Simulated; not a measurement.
# Na_Al in AlN (P6_3mc), charge −1, part 2 of 2

One charge state (−1) of a substitutional impurity in AlN (P6_3mc), run in a cell of 72 host atoms with 1 Al taken out and 1 Na put in.

Plane-wave PAW DFT, r2SCAN; relaxation and single points of a defect supercell at fixed charge in a uniform background.

So far: The structure; Relaxation, r2SCAN.

## (2) Relaxation, r2SCAN (continued)

Level of this step: plane-wave PAW DFT, r2SCAN; relaxation of all atoms of a defect supercell at fixed charge in a uniform background; PAW set soft_1.

The steps of the relaxation:

| step | energy less that of the first step (eV) | largest force component (eV/Å) |
| --- | --- | --- |
| 1 | 0.0000 | 5.8516 |
| 2 | -3.2731 | 3.0538 |
| 3 | -4.8174 | 0.4083 |
| 4 | -4.7970 | 0.4898 |
| 5 | -4.8579 | 0.0496 |
| 6 | -4.8594 | 0.0149 |

Relaxation step 4 was tried and not accepted.

The atoms that moved most (Å, from the sites as typed, ahead of the random displacement, the mean shift of all atoms taken out):

| atom | dx | dy | dz | length |
| --- | --- | --- | --- | --- |
| N35 | 0.251 | -0.146 | -0.110 | 0.311 |
| N40 | 0.010 | -0.005 | 0.271 | 0.271 |
| N43 | -0.007 | 0.237 | -0.093 | 0.255 |
| N11 | -0.206 | -0.112 | -0.093 | 0.252 |
| Al33 | 0.016 | -0.010 | -0.069 | 0.071 |
| N39 | 0.030 | -0.018 | 0.049 | 0.060 |
| N47 | -0.004 | 0.035 | 0.036 | 0.051 |
| N15 | -0.032 | -0.014 | 0.036 | 0.050 |

The largest force component ends at 0.0149 eV/Å, within the tolerance of 0.02 eV/Å. The energy fell by 4.86 eV, counted from the randomly displaced start.

Neighbours of Na34 at the end:

| atom | distance (Å) |
| --- | --- |
| N43 | 2.149 |
| N11 | 2.149 |
| N35 | 2.165 |
| N40 | 2.191 |
| N36 | 3.064 |
| Al41 | 3.080 |
| Al9 | 3.081 |
| Al37 | 3.102 |
| Al33 | 3.102 |
| Al45 | 3.108 |
| Al13 | 3.109 |
| Al66 | 3.110 |
| Al2 | 3.112 |
| Al58 | 3.114 |
| Al26 | 3.115 |
| Al42 | 3.126 |

## (3) Single point

Defect states can disperse in a cell of this size, so the energy is taken again at a 2×2×2 shifted mesh, on the relaxed structure. This run also reports how far each state near the gap is spread, and the spin density at the nuclei.

The sampling is now a 2×2×2 shifted mesh.

qm1_M1.point/input.yaml reads:

```yaml
crystal:
  checkpoint: "../qm1_M1.relax.run"
  host: checkpoint
total_charge: -1
basis:
  ecutwfc: 500
  xc_grid: 2
hamiltonian:
  xc: r2scan
  pseudopotentials: { kind: paw, paw: { folder: soft_1 } }
kpoints:
  mp_grid: { grid: [2, 2, 2], shift: [0.5, 0.5, 0.5] }
magnetization:
  spin_polarized: true
  initial_magnetization: 1
  spin_locking: { lock_magnetization: hard }
scf:
  occupations: { method: fermi_dirac, width: 0.01 }
  max_iter: 60
output:
  forces: true
  eigenvalues: true
  charged_corrections:
    epsilon: [4.49, 4.49, 4.72]
    static_epsilon: [8.15, 8.15, 9.65]
    defect_position: [0.444444, 0.555556, 0.499602]
  eigenstates: { localisation: true }
  populations: true
  efg: {}
  band_densities: [{ bands: [v1, v1] }, { bands: [c1, c1] }]
  write_density: true
  write_potential: true
  volumetric_format: npy
checkpoint:
  read: "../qm1_M1.relax.run"
  write: "../qm1_M1.point.run"
  compress: false
  write_wavefunctions: false
  write_every: 100000
```

Started as:

```bash
$ dft run input.yaml --threads 4 --pin off --max-ram 15073MiB --backend cpu --events-out ev --progress --plain --runs-dir out
```

Numbers of over 12 decimals in the logs are rounded to 6 here.

Log:

```text
[...]
crystal.checkpoint: the structure is that of <dir>, a `relax` run, at its step 6: its result, under r2scan at a charge of -1 e; 72 atoms read, 0 with a starting moment; crystal.structure_sha256 for this input is
[...]
Crystal: 72 atoms, lattice volume = 748.907 Å³
Basis set: ecut = 500 eV, 18913 PW (Γ), exchange–correlation on 144×144×150 points (8 copies of the dense FFT grid, shifted against one another)
Bands: 220, of which v1, the nominal top of the filled ones, is band 148 counted from 1 (147 counted from 0)
Symmetry: 1 space group operations
[...]
k-points: 4 of 8 (time reversal used)
[...]
Stability of the state it starts from, as read at its close in the collinear treatment: not read, because the mixer in use, unlike msr1, does not test its closes by its own steps (another_mixer); its run was given moments
Starting moments: Σ|m| = 1 μB on 72 of 72 sites; this step starts from the density that it was given
[...]
SCF iter   1: F=—  HF=-34358.564397 eV  |F-HF|=—  |Δ(HF+E_count)|=         —  Δρ=2.53e-3 (↑7.45e-4 ↓2.53e-3)  dr2=9.69e-2  dr2_τ=1.47e-3  dr2_m=1.06e-2  M=1.000 μB ∫|m|=1.140 μB  β_m=1.20  ethr=3.33e-5  ⟨swp⟩=8.5  Hψ=11982  notcnv=0
[...]
spin=Collinear: Kerker preconditioning applied to the charge; magnetization (m = ρ↑ − ρ↓) channel mixes plain (no charge-response kernel on spin).
SCF iter   2: F=—  HF=-34358.593023 eV  |F-HF|=—  |Δ(HF+E_count)|=   2.86e-2  Δρ=5.83e-3 (↑9.33e-4 ↓5.83e-3)  dr2=6.68e-1  dr2_τ=4.97e-3  dr2_m=4.51e-2  M=1.000 μB ∫|m|=1.158 μB  β_m=1.20  ethr=3.29e-5  ⟨swp⟩=2.2  Hψ=3299  notcnv=0  κ⁻¹=1.0e0(r=1)
[...]
SCF iter  21: F=-34358.561690 eV  HF=-34358.561690 eV  |F-HF|=5.07e-9  |Δ(HF+E_count)|=  6.11e-10  Δρ=8.61e-7 (↑3.37e-7 ↓8.61e-7)  dr2=9.98e-9  dr2_τ=1.34e-10  dr2_m=9.12e-10  M=1.000 μB ∫|m|=1.134 μB  ethr=3.39e-11  ⟨swp⟩=16.5  Hψ=12097  notcnv=0
SCF 1 converged in 21 iterations: F = -34358.561690 eV  dr2 = 9.98e-9
[...]
at 2 of the mixer's solves, the last at iteration 4, it left a direction of its history that read negative out of its fit and stepped the other way along it
this state was not tested for a lower state beside it, because the mixer in use, unlike msr1, does not test its closes by its own steps (another_mixer; see scf.mixing.algorithm and scf.lower_state_search)
SCF converged after 21 iterations
Magnetization: 1.0000 μB (148.0000 up, 147.0000 down)
Absolute magnetization: 1.1361 μB (∫|ρ↑−ρ↓|, with the PAW one-centre terms)
[...]
Per-site moments (μB) at R_I (Å): [(-1.844838417232366e-5, 0.773999), (-7.358681804784315e-5, 0.748659), (0.0021427, 0.775586), [... 69 left out ...]
Free energy (F): -34358.561690 eV
[...]
Internal energy: -34358.556652 eV  (E = F + TS)
E sigma→0 (E₀):  -34358.559171 eV
Entropy (-TS):   -0.005038 eV (-0.070 meV/atom)
Fermi energy:    7.770346 (↑ 9.904684, ↓ 7.770346) eV
[...]
--- Forces (eV/Å), atoms counted from 1 ---
  atom   1  Al     0.04222859    -0.02045862    -0.01606844
  atom   2  Al     0.02788784     0.00144641    -0.00025080
  [... 6 atoms left out ...]
  atom   9  Al     0.01784178    -0.03027528    -0.03785617
  [... 1 atom left out ...]
  atom  11  N      0.01156293    -0.02783344     0.00118540
  [... 1 atom left out ...]
  atom  13  Al    -0.00972010    -0.03532684    -0.01933339
  [... 20 atoms left out ...]
  atom  34  Na     0.00465963    -0.00691471    -0.01202825
  atom  35  N      0.03313395    -0.01176843     0.01902023
  atom  36  N     -0.06549462     0.03647921     0.01705965
  [... 3 atoms left out ...]
  atom  40  N     -0.05364269     0.02791205     0.06864710
  atom  41  Al     0.04010120    -0.00391210    -0.04195005
  [... 1 atom left out ...]
  atom  43  N      0.03154015     0.00519917     0.00335280
  [... 1 atom left out ...]
  atom  45  Al     0.02514666     0.02803264    -0.01618901
  [... 27 atoms left out ...]
  max |Σ_I F_I| component: 1.07e-2 eV/Å
--- PAW observables at the nuclei: V_zz in 10²¹ V/m², potentials from the cell's mean, atoms counted from 1 ---
  [... 16 lines on atoms farther from the defect left out ...]
  atom   9  Al V_zz =    -1.217526   η = 0.1744   by run symmetry: allowed
            electrostatic potential = -1231.016874 V   contact ρ = 10108.216270 e/Å³   contact ρ_s (e/Å³): all electrons -0.033308, valence -0.032366
  [... 2 lines on atoms farther from the defect left out ...]
  atom  11  N  V_zz =    -0.564364   η = 0.2631   by run symmetry: allowed
[...]
atom  13  Al V_zz =    -1.867518   η = 0.2550   by run symmetry: allowed
[...]
atom  34  Na V_zz =    +1.128405   η = 0.0546   by run symmetry: allowed
[...]
atom  35  N  V_zz =    +5.623277   η = 0.0726   by run symmetry: allowed
[...]
atom  36  N  V_zz =    +0.208776   η = 0.1671   by run symmetry: allowed
[...]
atom  40  N  V_zz =    -1.329047   η = 0.0767   by run symmetry: allowed
[...]
atom  41  Al V_zz =    -1.201717   η = 0.1937   by run symmetry: allowed
[...]
atom  43  N  V_zz =    -0.544586   η = 0.3501   by run symmetry: allowed
[...]
atom  45  Al V_zz =    -1.871212   η = 0.2541   by run symmetry: allowed
[...]
F Makov-Payne    = n/a  (the rows are of the electrons' constant alone; dft place-levels tells what screens the charge)
[...]
--- Band table (eV; the first three rows and the last of 8) ---
[...]
[... further k-points left out ...]
--- Löwdin populations: 72 sites ---
  site symbol       q [e]    m [muB]
     0     Al      1.8702    -0.0001
     1     Al      1.8868    -0.0037
  [... 6 atoms left out ...]
     8     Al      1.8883    -0.0037
  [... 1 atom left out ...]
    10      N      6.1105     0.1441
  [... 1 atom left out ...]
    12     Al      1.8868    -0.0009
  [... 20 atoms left out ...]
    33     Na      8.1989    -0.0027
    34      N      5.9353     0.5425
    35      N      6.0641     0.0146
  [... 3 atoms left out ...]
    39      N      6.1395     0.0350
    40     Al      1.8881    -0.0038
  [... 1 atom left out ...]
    42      N      6.1086     0.1493
  [... 1 atom left out ...]
    44     Al      1.8870    -0.0010
  [... 27 atoms left out ...]
  spilling = 0.008348 (of n_electrons = 295.000000)
--- Band densities, each state counted as filled ---
  window                                       electrons  max residual (eV)  cut levels
  bands: [v1, v1]                    1.000000 + 1.000000             1.2e-5           0
  bands: [c1, c1]                    1.000000 + 1.000000             3.4e-5           0
```

Run time: 4.6 min. Hardware: 4 threads of Arm Neoverse V1, shared host; peak memory 4.6 GiB; 18 min of CPU time.

In the SCF lines HF is the Harris–Foulkes energy and dr2 the Hartree energy of the density residual, in eV; the loop may stop once dr2 is under the threshold and the program's other checks hold. Hψ counts applications of the Hamiltonian.

Under r2SCAN at a 2×2×2 shifted mesh the largest force component on this structure is 0.11 eV/Å, so it isn't at rest in these settings.

States next to the filling edge at the first k-point, on the run's own zero (eigenstates.tsv). The participation number counts the atoms that a state is spread over, of 72; bands count from 0.

| spin | band | energy (eV) | occupation | participation | largest share on | share |
| --- | --- | --- | --- | --- | --- | --- |
| down | 141 | 6.466 | 1.00 | 34.6 | N43 | 0.08 |
| down | 142 | 6.503 | 1.00 | 31.0 | N43 | 0.09 |
| down | 143 | 6.572 | 1.00 | 33.7 | N11 | 0.10 |
| down | 144 | 6.898 | 1.00 | 13.7 | N40 | 0.16 |
| down | 145 | 7.231 | 1.00 | 7.3 | N11 | 0.26 |
| down | 146 | 7.578 | 1.00 | 7.2 | N40 | 0.27 |
| down | 147 | 7.852 | 0.00 | 4.4 | N35 | 0.44 |
| down | 148 | 12.817 | 0.00 | 67.0 | Al69 | 0.02 |
| down | 149 | 12.886 | 0.00 | 66.1 | Al29 | 0.03 |
| down | 150 | 12.994 | 0.00 | 66.0 | N23 | 0.03 |
| down | 151 | 13.056 | 0.00 | 61.0 | Al22 | 0.03 |
| up | 142 | 6.458 | 1.00 | 37.4 | N43 | 0.07 |
| up | 143 | 6.505 | 1.00 | 29.5 | N43 | 0.10 |
| up | 144 | 6.548 | 1.00 | 39.3 | N11 | 0.07 |
| up | 145 | 6.899 | 1.00 | 10.2 | N43 | 0.21 |
| up | 146 | 7.064 | 1.00 | 6.3 | N11 | 0.31 |
| up | 147 | 7.376 | 1.00 | 5.6 | N40 | 0.38 |
| up | 148 | 12.811 | 0.00 | 67.1 | Al69 | 0.02 |
| up | 149 | 12.880 | 0.00 | 66.1 | Al29 | 0.03 |
| up | 150 | 12.979 | 0.00 | 66.2 | N64 | 0.03 |
| up | 151 | 13.049 | 0.00 | 61.1 | Al22 | 0.03 |
| up | 152 | 13.162 | 0.00 | 61.7 | Al61 | 0.03 |

Valence electrons by atom (Löwdin), nearest atoms first, with the excess over far atoms of the same element, which can also hold differences between inequivalent host sites (the log counts sites from 0):

| atom | distance from the centre (Å) | electrons | excess |
| --- | --- | --- | --- |
| Na34 | 0.03 | 8.199 | - |
| N11 | 2.14 | 6.111 | 0.035 |
| N43 | 2.14 | 6.109 | 0.033 |
| N40 | 2.17 | 6.140 | 0.064 |
| N35 | 2.19 | 5.935 | -0.140 |
| N36 | 3.08 | 6.064 | -0.011 |
| Al13 | 3.09 | 1.887 | 0.018 |
| Al9 | 3.09 | 1.888 | 0.020 |

The largest moments in the atoms' spheres: N35 0.36, N43 0.10, N11 0.09, N27 0.06, N59 0.06, N40 0.02 μB.

Contact couplings A = (2/3) μ0 ge μB gN μN ρs / (2S h), for each element's most abundant magnetic isotope:

| atom | isotope | distance from the centre (Å) | contact spin density (e/Å³) | A (MHz) |
| --- | --- | --- | --- | --- |
| Al26 | 27Al | 3.13 | -0.141 | -24.3 |
| Al58 | 27Al | 3.14 | -0.140 | -24.2 |
| N35 | 14N | 2.19 | 0.462 | 22.1 |
| Al33 | 27Al | 3.13 | -0.108 | -18.7 |
| Al42 | 27Al | 3.11 | -0.0469 | -8.1 |
| Al10 | 27Al | 3.10 | -0.0445 | -7.7 |
| Al66 | 27Al | 3.11 | -0.0368 | -6.3 |
| Al2 | 27Al | 3.11 | -0.0356 | -6.2 |
| Al41 | 27Al | 3.09 | -0.0343 | -5.9 |
| Al9 | 27Al | 3.09 | -0.0333 | -5.8 |

Spin density in the ac plane at fractional y = 0.556, through the centre, with atoms of Al and N and Na within 0.45 Å of it.

Ten even steps from '_' (-0.54 × 1e-2 e/Å³) to '@' (3.61 × 1e-2 e/Å³), each cell a mean:
```
....................................................
....................................................
....................................................
....................................................
....................::----..........................
....................==@@**::........................
....................::##++::........................
....................--@@@@--........................
....................::==--::........................
....................................................
....................................................
....................--**++::::----..__..............
::........__..::::....--==::==##**::____....::::....
::........__..::::::......::==%%**..______....::....
................::........::--==::________..........
..................................____..............
................................____................
........................::..........................
......................::==::..........::::..........
....................------::............::..........
....................::::..................::........
....................................................
....................................................
....................................................
```
Columns run along a (9.3 Å), rows up along c (10.0 Å). Atoms in or near the plane, at fractional coordinates: Al at (0.11, 0.50), N at (0.11, 0.19), Al at (0.11, 0.00), N at (0.11, 0.69), Na at (0.45, 0.50), N at (0.44, 0.19), Al at (0.44, 0.99), N at (0.45, 0.72), Al at (0.78, 0.50), N at (0.78, 0.19), Al at (0.78, 0.00), N at (0.78, 0.69).

Valence density in the ac plane at fractional y = 0.556, through the centre, with atoms of Al and N and Na within 0.45 Å of it. It is the smooth field of the valence electrons, not physical close to the nuclei.

Ten steps, logarithmic in the rise over the least value, from '_' (0 e/Å³) to '@' (17 e/Å³), each cell a mean:
```
::..____..::::::::..______..::::::::..______..::::::
::..____..::::::::....____..::::::::..____....::::::
..________..........______............______....::..
______________....................______________....
............____....::----::..______..........______
::--====--::..__..--==++++==::..__..::--==--::..__..
::==****++--......--++****++--....::==++**++==::....
::++****++--..__..::==++++==::....::==******==::....
::--++++==::..____..::----::..____..--==++==--..____
..::----::..________........________..::--::..______
..........__________--****--________..........______
..________......__..##@@@@**..____....______........
::..____..::::......**@@%%++......::..______..::::::
::..____..::::::..__..==--..__....::....__....::::::
..______..........____________........______....::..
____________....________________________________....
............______..........________..........______
::--====--::..__..::--====--....__..::--==--::..__..
::==****++--......--++****==::....::==++**++==::....
::++****++--......--++****++::....::==******==::....
::--++++==::..__..::==++++--::____..--==++==--..____
..::----::..______..::----::..______..::----..______
............______............______..........______
..________..........________..........______........
```
Columns run along a (9.3 Å), rows up along c (10.0 Å). Atoms in or near the plane, at fractional coordinates: Al at (0.11, 0.50), N at (0.11, 0.19), Al at (0.11, 0.00), N at (0.11, 0.69), Na at (0.45, 0.50), N at (0.44, 0.19), Al at (0.44, 0.99), N at (0.45, 0.72), Al at (0.78, 0.50), N at (0.78, 0.19), Al at (0.78, 0.00), N at (0.78, 0.69).

Electrostatic potential energy in the ac plane at fractional y = 0.556, through the centre, with atoms of Al and N and Na within 0.45 Å of it. With pseudopotentials it is smooth inside the atoms' cores, unlike the true potential.

Ten even steps from '0' (-40 eV) to '9' (11 eV), each cell a mean:
```
76897799977996799868986899
97667899986667899986668999
99889999998889999998889999
99999999999999999999999999
99999988899899988899999888
88778877786237877898689877
86114887883005887872027877
95003899996237999971017989
98547999999899999996469999
98778999999999999987778999
86776799996337999876777899
77998799982003899868996899
86897799983005999867986899
97667899998668999986668999
99889999999999999999889999
99999999999999999999999999
99999988899999988999999888
88778877898779877898789877
86114887884116877873027877
95003898983005988972017989
98447999997458999996358999
98778999998778999997778999
86776799986766899976767899
77997799967996799868996899
```
Columns run along a (9.3 Å; values clipped at the 3rd and 97th percentile), rows up along c (10.0 Å). Atoms in or near the plane, at fractional coordinates: Al at (0.11, 0.50), N at (0.11, 0.19), Al at (0.11, 0.00), N at (0.11, 0.69), Na at (0.45, 0.50), N at (0.44, 0.19), Al at (0.44, 0.99), N at (0.45, 0.72), Al at (0.78, 0.50), N at (0.78, 0.19), Al at (0.78, 0.00), N at (0.78, 0.69).

From the caveats of place-levels on the r2SCAN run of this state at a 2×2×2 shifted mesh, each cut to its opening words:

- charge −1 (1 μB): it parts from the run at its places by a charge that spreads by about 1.8 Å along one vector (1.4 Å or more is wide), by its potential at epsilon [4.49, 4.49, [...]
- charge −1 (1 μB): flagged: stability check not made

## (4) What came out

```
charge                                                                 : −1
total moment                                                           : 1.00 μB, locked in the input
energy gained in the first finished relaxation of this state as set up : 4.86 eV, from the randomly displaced start
largest displacement from the ideal sites                              : 0.31 Å
neighbours of Na34                                                     : N 2.15, N 2.15, N 2.17, N 2.19, N 3.06, Al 3.08, Al 3.08, Al 3.10, Al 3.10, Al 3.11, Al 3.11, Al 3.11, Al 3.11, Al 3.11 Å
correction by place-levels, image charge and alignment (r2SCAN)        : 0.31 eV
move of Na34 off its site                                              : 0.04 Å
states at the filling edge                                             : filled in part
largest moment in an atom's sphere                                     : 0.36 μB on N35
```

In words: At charge −1 the cell relaxes by 4.86 eV from its start (a figure that depends in part on that start) in its first finished relaxation; after the last one (r2SCAN) atoms stand up to 0.31 Å from the ideal sites. place-levels (r2SCAN) holds charge −1 at 1 μB, and puts (0/−1) at 1.07 eV and (−1/−2) at 1.62 eV above the valence top, with a gap of 4.88 eV. The energy fell by 4.859 eV from the randomly displaced start; against the sites as typed, N35 ends farthest off, by 0.31 Å, once the mean shift is taken out. Against a neutral run at the same places, place-levels reads the difference in charge as wide (1.78 Å where it is widest against the cell, wide from 1.40 Å); the carrier so read can be that of either run. Under r2SCAN at a 2×2×2 shifted mesh, some levels at the filling edge are filled in part, under a smearing of 0.01 eV. What this leaves open: r2SCAN makes the gap too small and tends to spread out bound carriers; force components of up to 0.11 eV/Å remain in a run at the final settings.

[Logs are printed without paths, hosts, clocks, repeated set-up lines and the standing remarks that a program may print on its own settings, such as how far it seeks lower states.]

[Hosts, paths, dates, database ids (printed as entryN), source tags and the programs' standing remarks are cut or masked in the printed files.]

[A defect's name tells the site on which it was built; relaxed atoms can leave that site.]

[For some hosts the program warned that the k-mesh of the response run may be too coarse for force constants and the static dielectric constant; such warnings are not shown here.]
